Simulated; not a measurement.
# Polarisability and absorbance of two-dimensional MoS2, part 2 of 2

Aim: how much light one layer of MoS2 absorbs, and at which energies.

DFT, PBE, plane-wave PAW, default files, scalar-relativistic, independent-particle optical response without local fields.

So far: Starting point; Relaxation.

### Step 3. Ground state and bands

First the ground state: is it a metal or has it a gap?

This step: DFT, PBE, plane-wave PAW, default files, scalar-relativistic, ground state.

The cell differs from the one that the last finished run ended in (c 29.962 → 18.130 Å).

input.yaml reads:

```yaml
crystal:
  lattice:
    - [3.1847507674, 0.0, 0.0]
    - [1.5923753837, 2.7580750693, 0.0]
    - [0.0, 0.0, 18.13]
  atoms:
    - { symbol: Mo, position: [0.6666666667, 0.6666666667, 0.4999990381] }
    - { symbol: S, position: [0.0, 0.0, 0.4138054324] }
    - { symbol: S, position: [0.0, 0.0, 0.5861945676] }
kpoints:
  mp_grid: { grid: [10, 10, 1] }
  band_path:
    path:
      - [0.0, 0.0, 0.0]
      - [0.0, -0.5, 0.0]
      - [0.33333333, -0.33333333, 0.0]
      - [0.0, 0.0, 0.0]
    npoints: 20
scf:
  occupations: { method: fermi_dirac, width: 0.05 }
  n_extra_bands: 7
hamiltonian:
  xc: pbe
  pseudopotentials: { kind: paw }
output:
  forces: true
  stress: true
  populations: true
  write_bands: true
  write_density: true
  write_potential: true
  elf: true
  volumetric_format: npy
```

Launch:

```
dft run input.yaml --threads 4 --pin off --max-ram 8192MiB --backend cpu --events-out ev --progress --plain --runs-dir out
```

Numbers of over 12 decimals in the logs are rounded to 6 here.

Log:

```text
Warning: the atoms were moved onto the symmetric positions of the space group found under crystal.symmetry.tolerance 1.0e-5 (fractional; no operation is sought that the atoms, as they stand in a round, miss by more than twice it, and no atom is moved by as much as it), and the run uses the moved positions. Before a round's move an operation carried an atom to 2.33e-5 Å from where it should land, the largest such dist [...]
[...]
Crystal: 3 atoms, lattice volume = 159.250 Å³
Basis set: ecut = 420 eV, 3121 PW (Γ), exchange–correlation on 48×48×250 points (8 copies of the dense FFT grid, shifted against one another)
Bands: 20, of which v1, the nominal top of the filled ones, is band 13 counted from 1 (12 counted from 0)
Symmetry: 12 space group operations
[...]
k-points: 14 of 100 (time reversal used)
[...]
SCF iter   1: F=—  HF=-6762.806461 eV  |F-HF|=—  |Δ(HF+E_count)|=         —  Δρ=3.17e-3  dr2=4.73e-3  ethr=1.77e-3  ⟨swp⟩=9.6  Hψ=1947  notcnv=0
[...]
SCF iter   9: F=-6762.816059 eV  HF=-6762.816059 eV  |F-HF|=3.82e-11  |Δ(HF+E_count)|=   9.94e-9  Δρ=2.47e-7  dr2=1.35e-10  ethr=8.20e-11  ⟨swp⟩=10.4  Hψ=1953  notcnv=0
SCF 1 converged in 9 iterations: F = -6762.816059 eV  dr2 = 1.35e-10
[...]
NSCF: frozen V_eff on 61 k-points
SCF converged after 9 iterations
an eigenvalue changed by more than its tolerance at an iteration that met the thresholds in force, so the SCF went on 1 time: the last check found none over its tolerance
Free energy (F): -6762.816059 eV
[...]
Internal energy: -6762.816059 eV  (E = F + TS)
E sigma→0 (E₀):  -6762.816059 eV
Fermi energy:    0.377896 eV
[...]
--- Forces (eV/Å), atoms counted from 1 ---
  atom   1  Mo     0.00000000    -0.00000000     0.00000000
  atom   2  S      0.00000000    -0.00000000     0.00106331
  atom   3  S      0.00000000    -0.00000000    -0.00106331
  max |Σ_I F_I| component: 7.40e-17 eV/Å
--- Stress (GPa, compression-positive) ---
       -0.003266      -0.000000      -0.000000
       -0.000000      -0.003266       0.000000
       -0.000000       0.000000      -0.003373
  P = ⅓ Tr σ = -0.0033 GPa (-0.033 kbar)
--- Band table (eV; the first three rows and the last of 14) ---
  k-point 0: bands = [... 9 lower, -2.2625, -2.0017, -2.0017, -0.4971, 2.2562, 2.2562, 2.5039, 2.5039, ... 3 higher]
  k-point 1: bands = [... 9 lower, -2.8812, -2.2289, -1.6141, -0.5771, 2.0884, 2.1345, 2.3426, 2.5056, ... 3 higher]
  k-point 2: bands = [... 9 lower, -2.7209, -2.5434, -1.6435, -0.9448, 1.7034, 2.0051, 2.1586, 3.0227, ... 3 higher]
  k-point 13: bands = [... 9 lower, -3.9543, -3.4554, -2.5220, -0.6329, 1.2964, 2.5947, 2.8865, 4.2793, ... 3 higher]
--- Löwdin populations: 3 sites ---
  site symbol       q [e]
     0     Mo     13.6629
     1      S      6.0673
     2      S      6.0673
  spilling = 0.007791 (of n_electrons = 26.000000)
```

It took 2.9 s on 4 threads of Intel Xeon Platinum 8559C (Emerald Rapids), shared host; peak memory 0.51 GiB; 9.2 s of CPU time.

This step gave:

```
free energy                  : -6762.8161 eV
Fermi energy                 : 0.3779 eV
gap by band count            : 1.794 eV
electrons                    : 26
symmetry operations          : 12
gap on the path              : 1.656 eV
least direct gap on the path : 1.675 eV
```

There is a gap, 1.66 eV on the path, so no carriers' term is needed.

The electronic bands at the labelled points (eV, zero at the Fermi level; v1 is the highest filled band, c1 the lowest empty one):

| point | v4 | v3 | v2 | v1 | c1 | c2 | c3 | c4 |
| --- | --- | --- | --- | --- | --- | --- | --- | --- |
| Γ | -2.64 | -2.38 | -2.38 | -0.88 | 1.88 | 1.88 | 2.13 | 2.13 |
| halfway | -3.35 | -2.66 | -2.19 | -1.59 | 1.29 | 1.48 | 2.02 | 2.89 |
| M | -4.03 | -2.74 | -1.85 | -1.50 | 1.36 | 1.87 | 2.98 | 3.42 |
| halfway | -4.00 | -3.22 | -2.75 | -1.20 | 1.24 | 2.15 | 2.62 | 3.50 |
| K | -4.42 | -3.74 | -3.02 | -0.90 | 0.78 | 2.19 | 2.65 | 3.97 |
| halfway | -4.04 | -2.84 | -1.91 | -1.66 | 1.06 | 1.59 | 1.79 | 3.28 |
| Γ | -2.64 | -2.38 | -2.38 | -0.88 | 1.88 | 1.88 | 2.13 | 2.13 |

Valence density in the ca plane at fractional y = 1.000, with atoms of S within 0.2 Å of it. It is the smooth field of the valence electrons, not physical close to the nuclei.

Values in units of 1e-1 e/Å³, 5 rows by 16 columns, each cell a mean:
```
0.0 0.0 0.0 0.0 0.0 1.8 9.0 6.5 5.2 9.5 3.1 0.1 0.0 0.0 0.0 0.0
0.0 0.0 0.0 0.0 0.0 0.5 3.9 4.3 4.4 4.3 0.9 0.0 0.0 0.0 0.0 0.0
0.0 0.0 0.0 0.0 0.0 0.2 1.5 4.1 5.0 1.8 0.4 0.0 0.0 0.0 0.0 0.0
0.0 0.0 0.0 0.0 0.0 0.8 6.1 4.9 4.4 6.7 1.4 0.0 0.0 0.0 0.0 0.0
0.0 0.0 0.0 0.0 0.0 2.1 8.2 6.8 5.4 8.3 3.8 0.1 0.0 0.0 0.0 0.0
```
Atoms in or near the plane, at fractional coordinates: S at (0.41, 0.00), S at (0.59, 0.00).

ELF in the ca plane at fractional y = 1.000, with atoms of S within 0.2 Å of it. It is the smooth field of the valence electrons, not physical close to the nuclei.

Ten even steps from '0' (0.00) to '9' (0.94), each cell a mean:
```
00000000000014799725732573499862000000000000
00000000000002589988621488898731000000000000
00000000000000135676322246664200000000000000
00000000000000000121123112110000000000000000
00000000000000012343123124421000000000000000
00000000000001368887521368887420000000000000
00000000000013799867732586799852000000000000
00000000000015899604732561299963100000000000
```
Atoms in or near the plane, at fractional coordinates: S at (0.41, 0.00), S at (0.59, 0.00).

### Step 4. Spectrum

With the density converged, the vertical transitions are summed over the zone.

This step: DFT, PBE, plane-wave PAW, default files, scalar-relativistic, independent-particle optical response without local fields.

input.yaml, the sections that differ from step 3:

```yaml
kpoints:
  mp_grid: { grid: [10, 10, 1] }
scf:
  occupations: { method: fixed }
output:
  optics:
    e_range: [0, 12]
    de: 0.05
    sigma: 0.1
    nscf_kmesh: { grid: [18, 18, 1] }
    bands: { spectra_wanted_up_to: 12 }
# crystal, hamiltonian: as in step 3
```

Log:

```text
[...]
Crystal: 3 atoms, lattice volume = 159.250 Å³
Basis set: ecut = 420 eV, 3121 PW (Γ)
Bands: 17, of which v1, the nominal top of the filled ones, is band 13 counted from 1 (12 counted from 0)
Symmetry: 12 space group operations
[...]
k-points: 14 of 100 (time reversal used)
[...]
SCF iter   1: F=—  HF=-6762.807986 eV  |F-HF|=—  |Δ(HF+E_count)|=         —  Δρ=3.15e-3  dr2=4.88e-3  ethr=1.77e-3  ⟨swp⟩=5.9  Hψ=1253  notcnv=0  defer=25
[...]
SCF iter   9: F=-6762.816222 eV  HF=-6762.816222 eV  |F-HF|=4.55e-12  |Δ(HF+E_count)|=   1.23e-9  Δρ=6.40e-8  dr2=3.70e-12  ethr=1.00e-12  ⟨swp⟩=6.0  Hψ=1346  notcnv=0
SCF 1 converged in 9 iterations: F = -6762.816222 eV  dr2 = 3.70e-12
[...]
output.optics: what the bands over the 38 summed would add to eps1, eps2 and the energy-loss function is held between a lower and an upper bound (8 Lanczos steps). eps1, eps2 and their loss function (loss_summed_bands) are given on every row as the summed bands alone make them. Along an axis, on a row where the two bounds hold the loss function to about 1 % of the greater of itself and 0.5 % of |1/eps|, its cell (loss_completed) is given, with the completed eps1 and eps2 that it is formed of (a cell that is left empty reads nan in the table and null in the record). The two bounds hold it so along every axis on all 241 rows up to 12.000 eV. [rest of the remark cut]
SCF converged after 9 iterations
Free energy (F): -6762.816222 eV
[...]
Internal energy: -6762.816222 eV  (E = F + TS)
E sigma→0 (E₀):  -6762.816222 eV
Fermi energy:    -0.497102 eV
[...]
--- Band table (eV; the first three rows and the last of 14) ---
  k-point 0: bands = [... 9 lower, -2.2624, -2.0017, -2.0017, -0.4971, 2.2563, 2.2563, 2.5039, 2.5039]
  k-point 1: bands = [... 9 lower, -2.8811, -2.2289, -1.6141, -0.5770, 2.0884, 2.1345, 2.3426, 2.5057]
  k-point 2: bands = [... 9 lower, -2.7209, -2.5434, -1.6434, -0.9447, 1.7034, 2.0052, 2.1586, 3.0227]
  k-point 13: bands = [... 9 lower, -3.9543, -3.4554, -2.5220, -0.6329, 1.2965, 2.5948, 2.8866, 4.2794]
```

Elapsed: 15 s, on 4 threads; peak memory 0.94 GiB.

Read-outs, printed or worked out from the files:

```
static polarisability along x                         : 7.335 Å
onset (0.5 % absorbance, or the direct gap if higher) : 1.675 eV
strongest absorbance peak                             : 2.850 eV
peak absorbance                                       : 29.41 %
least direct gap on the mesh                          : 1.675 eV
bands summed                                          : 38
spectra valid up to                                   : 15.15 eV
program's estimate of the k-sum error in Im epsilon   : 0.08 %
electrons in the f-sum                                : 19.22
```

Table of absorbance of the free sheet, E ∥ x or y by photon energy; read off at these points:

| photon energy (eV) | absorbance of the free sheet, E ∥ x or y (%) |
| --- | --- |
| 1.250 | 0 |
| 1.500 | 0.0283 |
| 1.750 | 3.93 |
| 2.000 | 4.56 |
| 2.250 | 4.99 |
| 2.500 | 10.7 |
| 2.750 | 25.9 |
| 2.850 | 29.4 |
| 3.000 | 19.9 |
| 3.250 | 11.0 |
| 3.500 | 16.1 |
| 3.600 | 16.9 |
| 3.750 | 15.3 |
| 4.000 | 13.7 |
| 4.250 | 17.6 |
| 4.350 | 18.9 |
| 4.500 | 16.6 |
| 4.750 | 14.6 |
| 5.000 | 15.2 |
| 5.150 | 17.2 |
| 5.250 | 14.9 |
| 5.500 | 11.2 |
| 5.750 | 15.0 |
| 6.000 | 15.1 |
| 6.250 | 16.3 |
| 6.500 | 9.64 |
| 6.750 | 9.79 |
| 7.000 | 10.1 |
| 7.250 | 7.18 |
| 7.500 | 8.70 |
| 7.750 | 8.91 |
| 8.000 | 3.85 |
| 8.250 | 4.38 |
| 8.500 | 4.00 |
| 8.750 | 5.62 |
| 9.000 | 8.79 |
| 9.250 | 8.57 |
| 9.500 | 9.73 |
| 9.750 | 9.01 |
| 10.000 | 10.6 |
| 10.250 | 16.3 |
| 10.500 | 16.7 |
| 10.750 | 18.6 |
| 11.000 | 16.0 |
| 11.250 | 13.9 |
| 11.500 | 12.1 |
| 11.750 | 10.9 |
| 12.000 | 12.9 |

The Im polarisability per area, E ∥ x or y has structure finer than the step of the table below, so its rows give means over 0.5 eV, whole bins alone (the curve runs from 0 to 12 eV). Peaks (eV: height): 2.85: 24.1, 3.55: 8.98.

The Im polarisability per area, E ∥ x or y by photon energy; means over each step:

photon energy (eV), Im polarisability per area, E ∥ x or y (Å) and a bar:
```
      1.0        0.0 
      1.5        0.7 #
      2.0        3.8 ########
      2.5       10.0 #####################
      3.0       14.3 ##############################
      3.5        7.9 #################
      4.0        7.0 ###############
      4.5        7.1 ###############
      5.0        5.8 ############
      5.5        4.1 #########
      6.0        4.6 ##########
      6.5        3.1 #######
      7.0        2.2 #####
      7.5        2.1 ####
      8.0        1.0 ##
      8.5        0.8 ##
      9.0        1.6 ###
      9.5        1.7 ####
     10.0        2.1 ####
     10.5        3.1 #######
     11.0        2.8 ######
     11.5        2.0 ####
```

Re polarisability per area, E ∥ x or y against photon energy:

| photon energy (eV) | Re polarisability per area, E ∥ x or y (Å) |
| --- | --- |
| 0.00 | 7.34 |
| 0.25 | 7.38 |
| 0.50 | 7.53 |
| 0.75 | 7.79 |
| 1.00 | 8.22 |
| 1.25 | 8.94 |
| 1.50 | 10.5 |
| 1.75 | 11.9 |
| 2.00 | 10.5 |
| 2.25 | 12.0 |
| 2.50 | 18.6 |
| 2.75 | 11.6 |
| 3.00 | -6.59 |
| 3.25 | 1.05 |
| 3.50 | 2.22 |
| 3.75 | 0.129 |
| 4.00 | 0.720 |
| 4.25 | 1.12 |
| 4.50 | -1.63 |
| 4.75 | -1.17 |
| 5.00 | -0.777 |
| 5.25 | -2.84 |
| 5.50 | -1.07 |
| 5.75 | -1.06 |
| 6.00 | -1.53 |
| 6.25 | -2.05 |
| 6.50 | -2.95 |
| 6.75 | -1.75 |
| 7.00 | -2.11 |
| 7.25 | -1.11 |
| 7.50 | -1.50 |
| 7.75 | -2.12 |
| 8.00 | -1.21 |
| 8.25 | -0.776 |
| 8.50 | -0.283 |
| 8.75 | 0.340 |
| 9.00 | 0.139 |
| 9.25 | 0.126 |
| 9.50 | 0.102 |
| 9.75 | 0.300 |
| 10.00 | 0.862 |
| 10.25 | 0.562 |
| 10.50 | -0.217 |
| 10.75 | -0.671 |
| 11.00 | -1.27 |
| 11.25 | -1.33 |
| 11.50 | -1.48 |
| 11.75 | -1.11 |
| 12.00 | -0.932 |

### Step 5. Static response with local fields

A static field by perturbation theory: the induced potential is included, and the Born charges come with it.

This step: DFT, PBE, plane-wave PAW, default files, scalar-relativistic, static field response by perturbation theory with local fields.

input.yaml, the sections that differ from step 4:

```yaml
crystal:
  lattice:
    - [3.1847507674, 0.0, 0.0]
    - [1.5923753837, 2.7580750693, 0.0]
    - [0.0, 0.0, 18.13]
  atoms:
    - { symbol: Mo, position: [0.6666666667, 0.6666666667, 0.4999990381] }
    - { symbol: S, position: [0.0, 0.0, 0.4138054324] }
    - { symbol: S, position: [0.0, 0.0, 0.5861945676] }
  periodic: [true, true, false]
dielectric: {}
# kpoints, scf, hamiltonian: as in step 4
# output: removed
```

Log:

```text
[...]
Warning: crystal.symmetry: narrowed to the stabiliser of the run's FFT grids — unitary ops 12 → 6. A dielectric: run reduces its k-points by its symmetry operations and, unless it solves one direction alone, fills in the field directions that it does not solve by them, which is exact only for operations that map its FFT grids onto themselves: under any other, a row that it fills in would bear another direction's share of the grids' error, or an atom's Born charges a like atom's. Excluded: 6 operations. The run can therefore solve more perturbations, solve them on more k-points, or both, and cost more. [rest of the remark cut]
[...]
Crystal: 3 atoms, lattice volume = 263.960 Å³
Basis set: ecut = 420 eV, 5237 PW (Γ), exchange–correlation on 48×48×432 points (8 copies of the dense FFT grid, shifted against one another)
Bands: 17, of which v1, the nominal top of the filled ones, is band 13 counted from 1 (12 counted from 0)
Symmetry: 12 space group operations
k-points: 31 of 100 (irreducible under 2 space group operations, time reversal used)
[...]
SCF iter   1: F=—  HF=-6762.806193 eV  |F-HF|=—  |Δ(HF+E_count)|=         —  Δρ=2.42e-3  dr2=4.73e-3  ethr=1.77e-3  ⟨swp⟩=7.8  Hψ=3601  notcnv=0  defer=58
[...]
SCF iter   9: F=-6762.816056 eV  HF=-6762.816056 eV  |F-HF|=1.40e-10  |Δ(HF+E_count)|=   3.28e-8  Δρ=2.11e-7  dr2=5.47e-11  ethr=1.00e-12  ⟨swp⟩=10.7  Hψ=4026  notcnv=0
SCF 1 converged in 9 iterations: F = -6762.816056 eV  dr2 = 5.47e-11
[...]
DFPT response loops at Γ: preconditioner auto → none (the input reference at scf.mixing.eps_inf says where Resta's filter doesn't serve); β = 0.50; Broyden in place of MSR1
── the response to a field inside a basis, on 12×12×1 k-points: an SCF that follows is theirs, and a resumed run solves both again ──
Bands: 14, of which v1, the nominal top of the filled ones, is band 13 counted from 1 (12 counted from 0)
k-points: 42
[...]
Eigensolver: Dense (42 Hₖ)
SCF iter   1: F=—  HF=-6762.809691 eV  |F-HF|=—  |Δ(HF+E_count)|=         —  Δρ=9.33e-5  dr2=4.01e-6  ethr=1.00e-1
[...]
SCF iter   4: F=-6762.809695 eV  HF=-6762.809695 eV  |F-HF|=1.37e-9  |Δ(HF+E_count)|=   1.91e-6  Δρ=3.30e-6  dr2=1.23e-8  ethr=4.82e-9
SCF 1 converged in 4 iterations: F = -6762.809695 eV  dr2 = 1.23e-8
[...]
SCF converged after 9 iterations
Free energy (F): -6762.816056 eV
[...]
Internal energy: -6762.816056 eV  (E = F + TS)
E sigma→0 (E₀):  -6762.816056 eV
Fermi energy:    -5.940493 eV
[...]
--- Band table (eV; the first three rows and the last of 31) ---
  k-point 0: bands = [... 9 lower, -7.7058, -7.4451, -7.4451, -5.9405, -3.1871, -3.1871, -2.9395, -2.9395]
  k-point 1: bands = [... 9 lower, -8.3245, -7.6723, -7.0575, -6.0204, -3.3550, -3.3089, -3.1007, -2.9377]
  k-point 2: bands = [... 9 lower, -8.1642, -7.9868, -7.0868, -6.3881, -3.7400, -3.4382, -3.2848, -2.4207]
  k-point 30: bands = [... 9 lower, -9.1465, -8.5993, -7.5950, -6.4518, -3.7605, -3.1461, -2.7537, -1.4289]
--- Dielectric response (ions clamped): 3 representative field directions + reference, inside a basis on a mesh of 144 k-points (Σ response iterations 15) ---
  ε∞ (high-frequency dielectric tensor):
        3.899467     0.000000     0.000000
        0.000000     3.899467     0.000000
        0.000000     0.000000     1.169409
  α∞ (the layer's polarisability for a field applied outside it; Å, Gaussian; ε∞ is over the cell's 30.051 Å):
        6.933696     0.000000     0.000000
        0.000000     6.933696     0.000000
        0.000000     0.000000     0.405119
  Born effective charges Z* (e; rows j = field, columns β = displacement):
    site 0:
        -0.99674    0.00000    0.00000
         0.00000   -0.99674    0.00000
         0.00000    0.00000   -0.07025
    site 1:
         0.49837   -0.00000    0.00000
        -0.00000    0.49837    0.00000
        -0.00000    0.00000    0.03513
    site 2:
         0.49837   -0.00000   -0.00000
        -0.00000    0.49837    0.00000
         0.00000   -0.00000    0.03513
  Z* charge neutrality: 1.453e-3 e pre-enforcement
  solved inside a basis spanned on kpoints, on 12×12×1 k-points transformed towards the longest dipole: ε∞ is read to err by 1.2e-2, Z* by 1.5e-2 e (field_mesh: kpoints solves on kpoints); Z* is corrected for what the basis lacks
```

Run time: 37 s. Hardware: 4 threads; peak memory 1.1 GiB.

This step gave:

| Property | Result |
| --- | --- |
| static polarisability along x | 6.934 Å |

Polarisability per area with local fields (Å):

```
6.93 0.00 0.00
0.00 6.93 0.00
0.00 0.00 0.41
```

Diagonal elements. Born, by row:

| atom | Z*xx (e) | Z*yy (e) | Z*zz (e) |
| --- | --- | --- | --- |
| Mo1 | -0.997 | -0.997 | -0.07 |
| S2 | 0.498 | 0.498 | 0.035 |
| S3 | 0.498 | 0.498 | 0.035 |

The principal values of the polarisability per area with local fields are 0.41, 6.93 and 6.93 Å.

### Step 6. What came out

```
gap on the path                                                   : 1.66 eV
least direct gap on the path                                      : 1.68 eV
static polarisability along x                                     : 7.34 Å
onset (0.5 % absorbance, or the direct gap if higher)             : 1.68 eV
strongest absorbance peak                                         : 2.85 eV
peak absorbance                                                   : 29.4 %
static polarisability along x (static response with local fields) : 6.93 Å
```

In words: At this level (PBE, independent particles) the MoS2 sheet has a static in-plane polarisability of 7.34 Å (6.93 Å with local fields) and absorbs 5.0 % of green light at normal incidence. The gap on the path, 1.66 eV, is indirect by a hair: the least direct gap lies 20 meV higher. Lines 0.1 eV wide carry a tail of absorption under the direct gap, past the threshold already at 1.58 eV. In the base run the highest peak of the absorbance is 29.4 % of normally incident light, at 2.85 eV (E ∥ x, up to 12 eV). With local fields and the functional's kernel the static response is 6.93 against 7.34 for independent particles (-5 %). In the base spectrum excitons and phonon-assisted transitions are missing, and so are local fields; PBE gaps are as a rule too small, which pulls the onset down and the polarisability up. In the base run ε includes the program's bounded estimate of what the bands above those summed add. In the base run the cell is 18.1 Å high, and the in-plane polarisability is (ε − 1) times that height over 4π; a run in another cell uses its own height.

[Logs are printed without paths, hosts, clocks, repeated set-up lines and the standing remarks that a program may print on its own settings, such as how far it seeks lower states.]

[Hosts, paths, dates, database ids (printed as entryN), source tags and the programs' standing remarks are cut or masked in the printed files.]
